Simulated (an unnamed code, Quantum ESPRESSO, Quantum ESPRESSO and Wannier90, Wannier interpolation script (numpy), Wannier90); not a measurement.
## Spin Hall response of ZrRh

How well does ZrRh turn a charge current into a spin current?

Calculated with Quantum ESPRESSO and Wannier90; PBE, plane waves, spinors with spin–orbit coupling; Wannier interpolation.

### 1. Starting point

Symmetry: Pm-3m, No. 221, cubic system. Conventional cell: a = 3.255 Å, b = 3.255 Å, c = 3.255 Å, α = 90.00°, β = 90.00°, γ = 90.00°. Nearest to Zr lie 8 Rh at 2.82 Å. Nearest to Rh lie 8 Zr at 2.82 Å. Farther neighbours are not listed.

The cell is taken from the Crystallography Open Database. 

### 2. The state with spin–orbit coupling

A spin Hall current needs spin–orbit coupling here, so the states are spinors from the start. The run fixes the density and the energy scale for the windows of the Wannier step.

File scf.in:

```
&control
  calculation = 'scf', prefix = 'w', outdir = './tmp', pseudo_dir = './pseudo'
/
&system
  ibrav = 0, nat = 2, ntyp = 2
  ecutwfc = 75
  occupations = 'smearing', smearing = 'fd', degauss = 0.003675
  nbnd = 55
  noncolin = .true., lspinorb = .true.
/
&electrons
  conv_thr = 1e-09, mixing_beta = 0.4, mixing_mode = 'plain', electron_maxstep = 100
/
CELL_PARAMETERS angstrom
 3.25500000 0.00000000 0.00000000
 0.00000000 3.25500000 0.00000000
 0.00000000 0.00000000 3.25500000
ATOMIC_SPECIES
 Zr 1.0 Zr.upf
 Rh 1.0 Rh.upf
ATOMIC_POSITIONS crystal
 Zr 0.50000000 0.50000000 0.50000000
 Rh 0.00000000 0.00000000 0.00000000
K_POINTS automatic
 7 7 7 0 0 0
```

On the command line:

```
OMP_NUM_THREADS=1 mpirun -n 4 pw.x -nk 4 -in scf.in > scf.out
```

What it wrote:

```text
[excerpt: banner, timings and solver notes left out]
Program PWSCF v.7.5 starts
     bravais-lattice index     =            0
     lattice parameter (alat)  =       6.1511  a.u.
     unit-cell volume          =     232.7285 (a.u.)^3
     number of atoms/cell      =            2
     number of atomic types    =            2
     number of electrons       =        29.00
     number of Kohn-Sham states=           55
     kinetic-energy cutoff     =      75.0000  Ry
     charge density cutoff     =     300.0000  Ry
     scf convergence threshold =      1.0E-09
     mixing beta               =       0.4000
     number of iterations used =            8  plain     mixing
     Exchange-correlation= PBE
                           (   1   4   3   4   0   0   0)
     Non magnetic calculation with spin-orbit
     celldm(1)=   6.151059  celldm(2)=   0.000000  celldm(3)=   0.000000
     celldm(4)=   0.000000  celldm(5)=   0.000000  celldm(6)=   0.000000
     crystal axes: (cart. coord. in units of alat)
               a(1) = (   1.000000   0.000000   0.000000 )
               a(2) = (   0.000000   1.000000   0.000000 )
               a(3) = (   0.000000   0.000000   1.000000 )
     reciprocal axes: (cart. coord. in units 2 pi/alat)
               b(1) = (  1.000000  0.000000  0.000000 )
               b(2) = (  0.000000  1.000000  0.000000 )
               b(3) = (  0.000000  0.000000  1.000000 )
     PseudoPot. # 1 for Zr read from file:
     ./pseudo/Zr.upf
     Pseudo is Norm-conserving + core correction, Zval = 12.0
     Generated using ONCVPSP code by D. R. Hamann
     PseudoPot. # 2 for Rh read from file:
     ./pseudo/Rh.upf
     Pseudo is Norm-conserving + core correction, Zval = 17.0
     Generated using ONCVPSP code by D. R. Hamann
     atomic species   valence    mass     pseudopotential
     Zr               12.00     1.00000     Zr( 1.00)
     Rh               17.00     1.00000     Rh( 1.00)
     48 Sym. Ops., with inversion, found
   Cartesian axes
     site n.     atom                  positions (alat units)
         1        Zr     tau(   1) = (   0.5000000   0.5000000   0.5000000  )
         2        Rh     tau(   2) = (   0.0000000   0.0000000   0.0000000  )
     number of k points=    20  Fermi-Dirac smearing, width (Ry)=  0.0037
                       cart. coord. in units 2pi/alat
        k(    1) = (   0.0000000   0.0000000   0.0000000), wk =   0.0029155
        k(    2) = (   0.0000000   0.0000000   0.1428571), wk =   0.0174927
[... cut ...]
   -26.3359 -26.3359  -9.4240  -9.4240  -7.7490  -7.7490  -7.6352  -7.6352
    14.9711  14.9711  15.1818  15.1818  15.6670  15.6670  15.8413  15.8413
    16.2809  16.2809  17.2203  17.2203  19.0266  19.0266  19.4896  19.4896
    21.2708  21.2708  22.6808  22.6808  24.2628  24.2628  26.6631  26.6631
    28.2138  28.2138  30.6804  30.6804  30.8143  30.8143  32.2027  32.2027
    33.2576  33.2576  36.2188  36.2188  38.3626  38.3626  38.9920
          k = 0.2857 0.4286 0.4286 (  2551 PWs)   bands (ev):
   -59.6106 -59.6106 -30.2438 -30.2438 -30.0184 -30.0184 -26.3560 -26.3560
   -26.3412 -26.3412  -9.4596  -9.4596  -7.7929  -7.7929  -7.6768  -7.6768
    14.9940  14.9940  15.2128  15.2128  15.4703  15.4703  15.6962  15.6962
    17.2539  17.2539  17.4535  17.4535  18.7226  18.7226  18.9425  18.9425
    22.0431  22.0431  23.3764  23.3764  25.4771  25.4771  26.8429  26.8429
    26.9905  26.9905  29.4157  29.4157  31.0140  31.0140  31.8814  31.8814
    32.3310  32.3310  34.3765  34.3765  40.1224  40.1224  40.4272
          k = 0.4286 0.4286 0.4286 (  2527 PWs)   bands (ev):
   -59.6095 -59.6095 -30.2447 -30.2447 -30.0071 -30.0071 -26.3534 -26.3534
   -26.3532 -26.3532  -9.4978  -9.4978  -7.7853  -7.7853  -7.7832  -7.7832
    15.3460  15.3460  15.6217  15.6217  15.6558  15.6558  16.6565  16.6565
    16.7112  16.7112  16.8399  16.8399  18.3813  18.3813  18.4327  18.4327
    23.4703  23.4703  23.4809  23.4809  25.4537  25.4537  26.8704  26.8704
    28.4220  28.4220  28.5500  28.5500  30.7118  30.7118  31.3538  31.3538
    31.4885  31.4885  32.5577  32.5577  41.3691  41.3691  41.8612
     the Fermi energy is    19.0847 ev
!    total energy              =    -335.91059842 Ry
     estimated scf accuracy    <          3.0E-11 Ry
     smearing contrib. (-TS)   =      -0.00233472 Ry
     internal energy E=F+TS    =    -335.90826370 Ry
     The total energy is F=E-TS. E is the sum of the following terms:
     one-electron contribution =     -84.34560956 Ry
     hartree contribution      =      59.37199932 Ry
     xc contribution           =     -58.01238401 Ry
     ewald contribution        =    -252.92226945 Ry
     convergence has been achieved in  11 iterations
     XML data file, charge density, pseudopotentials, collected wavefunctions
     Called by init_run:
     Called by electrons:
     Called by c_bands:
     Called by *egterg:
     Called by h_psi:
                                        0.00s GPU  (     174 calls)
     General routines
     Parallel routines
=------------------------------------------------------------------------------=
   JOB DONE.
=------------------------------------------------------------------------------=
=------------------------------------------------------------------------------=
   JOB DONE.
=------------------------------------------------------------------------------=
```

Wall time 12 s (4 MPI ranks of AMD EPYC 9R14 (Zen 4), shared host).

This step gave:

- Fermi energy: 19.08 eV

The run, held to time reversal, converged; its Fermi energy lies at 19.08 eV on this program's zero.

### 3. States along a path

A path that lies mostly off the mesh serves as the test of the interpolation.

File bands.in:

```
&control
  calculation = 'bands', prefix = 'w', outdir = './tmp', pseudo_dir = './pseudo', verbosity = 'low'
/
&system
  ibrav = 0, nat = 2, ntyp = 2
  ecutwfc = 75
  occupations = 'smearing', smearing = 'fd', degauss = 0.003675
  nbnd = 55
  noncolin = .true., lspinorb = .true.
/
&electrons
  conv_thr = 1e-09, mixing_beta = 0.4, mixing_mode = 'plain', electron_maxstep = 100, diago_full_acc = .true.
/
CELL_PARAMETERS angstrom
 3.25500000 0.00000000 0.00000000
 0.00000000 3.25500000 0.00000000
 0.00000000 0.00000000 3.25500000
ATOMIC_SPECIES
 Zr 1.0 Zr.upf
 Rh 1.0 Rh.upf
ATOMIC_POSITIONS crystal
 Zr 0.50000000 0.50000000 0.50000000
 Rh 0.00000000 0.00000000 0.00000000
K_POINTS crystal_b
6
 0.00000000 0.00000000 0.00000000 10
 0.00000000 0.50000000 0.00000000 10
 0.50000000 0.50000000 0.00000000 10
 0.00000000 0.00000000 0.00000000 10
 0.50000000 0.50000000 0.50000000 10
 0.00000000 0.50000000 0.00000000 10
```

On the command line:

```
OMP_NUM_THREADS=1 mpirun -n 4 pw.x -nk 4 -in bands.in > bands.out
```

What it wrote:

```text
[excerpt: banner, timings and solver notes left out]
[banner, memory and clock lines left out]
     bravais-lattice index     =            0
     lattice parameter (alat)  =       6.1511  a.u.
     unit-cell volume          =     232.7285 (a.u.)^3
     number of atoms/cell      =            2
     number of atomic types    =            2
     number of electrons       =        29.00
     number of Kohn-Sham states=           55
     kinetic-energy cutoff     =      75.0000  Ry
     charge density cutoff     =     300.0000  Ry
     Exchange-correlation= PBE
[...]
-59.6149 -59.6149 -30.3037 -30.3037 -30.0089 -30.0089 -26.3308 -26.3308
   -26.3031 -26.3031  -9.3432  -9.3432  -7.7086  -7.7086  -7.3739  -7.3739
    15.0543  15.0543  15.2968  15.2968  15.4913  15.4913  16.4474  16.4474
    16.6235  16.6235  17.2067  17.2067  17.7838  17.7838  19.3017  19.3017
    19.8227  19.8227  19.9411  19.9411  22.2590  22.2590  24.4979  24.4979
    32.5511  32.5511  32.8751  32.8751  34.4176  34.4176  34.8289  34.8289
    35.0792  35.0792  36.2740  36.2740  36.7436  36.7436  39.3204
     XML data file, pseudopotentials, collected wavefunctions
                                        0.00s GPU  (     433 calls)
                                        0.00s GPU  (     433 calls)
```

Run time: 18 s. Hardware: 4 MPI ranks; 72 s of CPU time.

### 4. Non-self-consistent run

This interface needs every point of a uniform mesh, without symmetry, and many empty states for the outer window.

File nscf.in:

```
&control
  calculation = 'nscf', prefix = 'w', outdir = './tmp', pseudo_dir = './pseudo', verbosity = 'low'
/
&system
  ibrav = 0, nat = 2, ntyp = 2
  ecutwfc = 75
  occupations = 'smearing', smearing = 'fd', degauss = 0.003675
  nbnd = 90
  noncolin = .true., lspinorb = .true.
  nosym = .true., noinv = .true.
/
&electrons
  conv_thr = 1e-09, mixing_beta = 0.4, mixing_mode = 'plain', electron_maxstep = 100, diago_full_acc = .true.
/
CELL_PARAMETERS angstrom
 3.25500000 0.00000000 0.00000000
 0.00000000 3.25500000 0.00000000
 0.00000000 0.00000000 3.25500000
ATOMIC_SPECIES
 Zr 1.0 Zr.upf
 Rh 1.0 Rh.upf
ATOMIC_POSITIONS crystal
 Zr 0.50000000 0.50000000 0.50000000
 Rh 0.00000000 0.00000000 0.00000000
K_POINTS crystal
64
 0.0000000000 0.0000000000 0.0000000000 0.01562500
 0.0000000000 0.0000000000 0.2500000000 0.01562500
 0.0000000000 0.0000000000 0.5000000000 0.01562500
 ... (the rest of the uniform mesh)
```

On the command line:

```
OMP_NUM_THREADS=1 mpirun -n 4 pw.x -nk 4 -in nscf.in > nscf.out
```

What it wrote:

```text
[excerpt: banner, timings and solver notes left out]
[banner, memory and clock lines left out]
     bravais-lattice index     =            0
     lattice parameter (alat)  =       6.1511  a.u.
     unit-cell volume          =     232.7285 (a.u.)^3
     number of atoms/cell      =            2
     number of atomic types    =            2
     number of electrons       =        29.00
     number of Kohn-Sham states=           90
     kinetic-energy cutoff     =      75.0000  Ry
     charge density cutoff     =     300.0000  Ry
[...]
39.6974  39.6974  45.2649  45.2649  45.3009  45.3009  45.3562  45.3562
    46.7946  46.7946  46.9706  46.9706  47.1566  47.1566  47.8681  47.8681
    51.0461  51.0461  51.0542  51.0542  55.5182  55.5182  55.6081  55.6081
    55.8609  55.8609  58.8827  58.8827  58.9827  58.9827  60.1975  60.1975
    60.3595  60.3595
     the Fermi energy is    18.7492 ev
     (compare with:    19.0847 eV, computed in scf)
     XML data file, pseudopotentials, collected wavefunctions
                                        0.00s GPU  (     592 calls)
                                        0.00s GPU  (     592 calls)
```

It took 44 s on 4 MPI ranks.

### 5. Overlaps, projections and spin matrices

Overlaps between neighbouring points give spreads and the position operator; the spin matrices serve the spin current.

File pw2wan.in:

```
&inputpp
  outdir = './tmp', prefix = 'w', seedname = 'w'
  write_mmn = .true., write_amn = .true., write_spn = .true., spn_formatted = .true.
/
```

On the command line:

```
OMP_NUM_THREADS=1 mpirun -n 4 pw2wannier90.x -in pw2wan.in > pw2wannier90.out
```

What it wrote:

```text
[excerpt: banner, timings and solver notes left out]
[banner, memory and clock lines left out]
     Reading nscf_save data
     ./tmp/w.save/
     IMPORTANT: XC functional enforced from input :
     Exchange-correlation= PBE
                           (   1   4   3   4   0   0   0)
     Any further DFT definition will be discarded
     Please, verify this is what you really want
     Reading collected, re-writing distributed wavefunctions
      Spin CASE ( non-collinear )
  Wannier mode is: standalone
  -----------------
  *** Reading nnkp
  -----------------
[...]
0.500000    0.500000    0.500000  1  1  1    1.000000
[... cut ...]
  *** Compute  A projections
  Number of local k points =       64
  AMN calculated
  ---------------
  *** Compute  M
  ---------------
  Number of local k points =       64
  MMN calculated
  ------------------
  *** Compute  Spin
  ------------------
  Number of local k points =       64
  SPIN calculated
  *** Orbital terms are not computed
  *** SHC terms are not computed
  ----------------
  *** Write bands
  ----------------
  *** Plot info is not printed
  *** Parity info is not printed
  ------------
  *** Stop pp
  ------------
     Internal routines:
     Internal routines:
```

The job ended after 15 s (4 MPI ranks).

### 6. Subspace and localisation

Wannier90 first disentangles the subspace, then fixes the gauge.

File w.win:

```
num_wann = 36
num_bands = 74
exclude_bands = 1-16
dis_win_max = 57.57
dis_froz_max = 22.08
dis_num_iter = 200
dis_conv_tol = 1e-7
dis_mix_ratio = 0.8
num_iter = 200
conv_tol = 1e-6
conv_window = 4
num_print_cycles = 50
guiding_centres = true
spinors = true
spn_formatted = true
write_u_matrices = true
begin projections
f=0.500000,0.500000,0.500000:s;p;d
f=0.000000,0.000000,0.000000:s;p;d
end projections
begin unit_cell_cart
ang
 3.25500000 0.00000000 0.00000000
 0.00000000 3.25500000 0.00000000
 0.00000000 0.00000000 3.25500000
end unit_cell_cart
begin atoms_frac
Zr 0.50000000 0.50000000 0.50000000
Rh 0.00000000 0.00000000 0.00000000
end atoms_frac
mp_grid = 4 4 4
begin kpoints
 0.0000000000 0.0000000000 0.0000000000
 0.0000000000 0.0000000000 0.2500000000
 0.0000000000 0.0000000000 0.5000000000
 ... (the rest of the uniform mesh)
end kpoints
```

On the command line:

```
OMP_NUM_THREADS=1 mpirun -n 4 wannier90.x w > wannier90.out
```

What it wrote:

```text
[excerpt: banners, tables of k-points and intermediate centres left out]
                                    SYSTEM
                                    ------
                              Lattice Vectors (Ang)
                    a_1     3.255000   0.000000   0.000000
                    a_2     0.000000   3.255000   0.000000
                    a_3     0.000000   0.000000   3.255000
                   Unit Cell Volume:      34.48681  (Ang^3)
                        Reciprocal-Space Vectors (Ang^-1)
                    b_1     1.930318   0.000000   0.000000
                    b_2     0.000000   1.930318   0.000000
                    b_3     0.000000   0.000000   1.930318
 *----------------------------------------------------------------------------*
 |   Site       Fractional Coordinate          Cartesian Coordinate (Ang)     |
 +----------------------------------------------------------------------------+
 | zr   1   0.50000   0.50000   0.50000   |    1.62750   1.62750   1.62750    |
 | rh   1   0.00000   0.00000   0.00000   |    0.00000   0.00000   0.00000    |
 *----------------------------------------------------------------------------*
                                ------------
                                K-POINT GRID
                                ------------
             Grid size =  4 x  4 x  4      Total points =   64
 *---------------------------------- MAIN ------------------------------------*
 |  Number of Wannier Functions               :                36             |
 |  Number of Objective Wannier Functions     :                36             |
 |  Number of input Bloch states              :                74             |
[... cut ...]
  WF centre and spread    4  (  1.627499,  1.627501,  0.733098 )     1.25195097
  WF centre and spread    5  (  0.733097,  1.627499,  1.627500 )     1.25197784
  WF centre and spread    6  (  2.521898,  1.627499,  1.627500 )     1.25199349
  WF centre and spread    7  (  1.627496,  2.521896,  1.627505 )     1.25191954
  WF centre and spread    8  (  1.627499,  2.521896,  1.627503 )     1.25196025
  WF centre and spread    9  (  1.627500,  1.627499,  0.733101 )     1.25195177
  WF centre and spread   10  (  1.627501,  1.627499,  2.521894 )     1.25197484
  WF centre and spread   11  (  1.627500,  1.627500,  1.627500 )     1.09681994
  WF centre and spread   12  (  1.627500,  1.627500,  1.627500 )     1.09681723
  WF centre and spread   13  (  1.627500,  1.627500,  1.627500 )     1.09681679
  WF centre and spread   14  (  1.627500,  1.627500,  1.627500 )     1.09681769
  WF centre and spread   15  (  2.521907,  1.627498,  1.627500 )     1.25199654
  WF centre and spread   16  (  0.733093,  1.627503,  1.627502 )     1.25196436
  WF centre and spread   17  (  1.627501,  1.627500,  1.627500 )     1.09681583
  WF centre and spread   18  (  1.627500,  1.627499,  1.627500 )     1.09681657
  WF centre and spread   19  (  0.760330,  0.000058, -0.000437 )     1.08784559
  WF centre and spread   20  ( -0.760326,  0.001130,  0.000203 )     1.08785196
  WF centre and spread   21  (  0.000419,  0.000178,  0.760346 )     1.08791400
  WF centre and spread   22  ( -0.000191,  0.000065, -0.760343 )     1.08789104
  WF centre and spread   23  ( -0.760341, -0.000016,  0.000400 )     1.08790806
  WF centre and spread   24  (  0.760337, -0.000996, -0.000178 )     1.08787893
  WF centre and spread   25  (  0.000019, -0.760346,  0.000182 )     1.08788683
  WF centre and spread   26  ( -0.001072, -0.760356, -0.000056 )     1.08790609
  WF centre and spread   27  ( -0.000411, -0.000170, -0.760334 )     1.08789106
  WF centre and spread   28  (  0.000185, -0.000072,  0.760333 )     1.08788987
  WF centre and spread   29  ( -0.000003, -0.000001,  0.000020 )     0.74781369
  WF centre and spread   30  (  0.000008,  0.000001, -0.000015 )     0.74781148
  WF centre and spread   31  ( -0.000001, -0.000012,  0.000001 )     0.74781397
  WF centre and spread   32  (  0.000000,  0.000005, -0.000007 )     0.74781471
  WF centre and spread   33  ( -0.000027,  0.760326, -0.000182 )     1.08786877
  WF centre and spread   34  (  0.001059,  0.760314,  0.000068 )     1.08786707
  WF centre and spread   35  (  0.000001, -0.000032, -0.000001 )     0.74780880
  WF centre and spread   36  (  0.000008, -0.000089,  0.000000 )     0.74781071
  Sum of centres and spreads ( 29.295000, 29.294995, 29.295007 )    39.14599316
         Spreads (Ang^2)       Omega I      =    32.860246632
        ================       Omega D      =     0.002024961
                               Omega OD     =     6.283721562
    Final Spread (Ang^2)       Omega Total  =    39.145993155
 Writing checkpoint file w.chk... done
 *---------------------------------------------------------------------------*
 |                               PLOTTING                                    |
 *---------------------------------------------------------------------------*
 *===========================================================================*
 *===========================================================================*
 All done: wannier90 exiting
```

This step gave:

```
gauge-invariant spread : 32.86 Å²
diagonal spread        : 0.002025 Å²
off-diagonal spread    : 6.284 Å²
total spread           : 39.15 Å²
```

(Part 1 of 2 ends here.)

[Logs and program files are shortened in this print: banners, set-up blocks, solver, clock and traceback lines can be left out without a mark of their own.]

[Logs are printed without paths, hosts, clocks, repeated set-up lines and the standing remarks that a program may print on its own settings, such as how far it seeks lower states.]

[Hosts, paths, dates, database ids (printed as entryN), source tags and the programs' standing remarks are cut or masked in the printed files.]

[Where a cell is said to come from a database of computed structures, the database is the Materials Project.]

[Lattice constants of own cells that a recipe calls measured were typed without a cited source.]
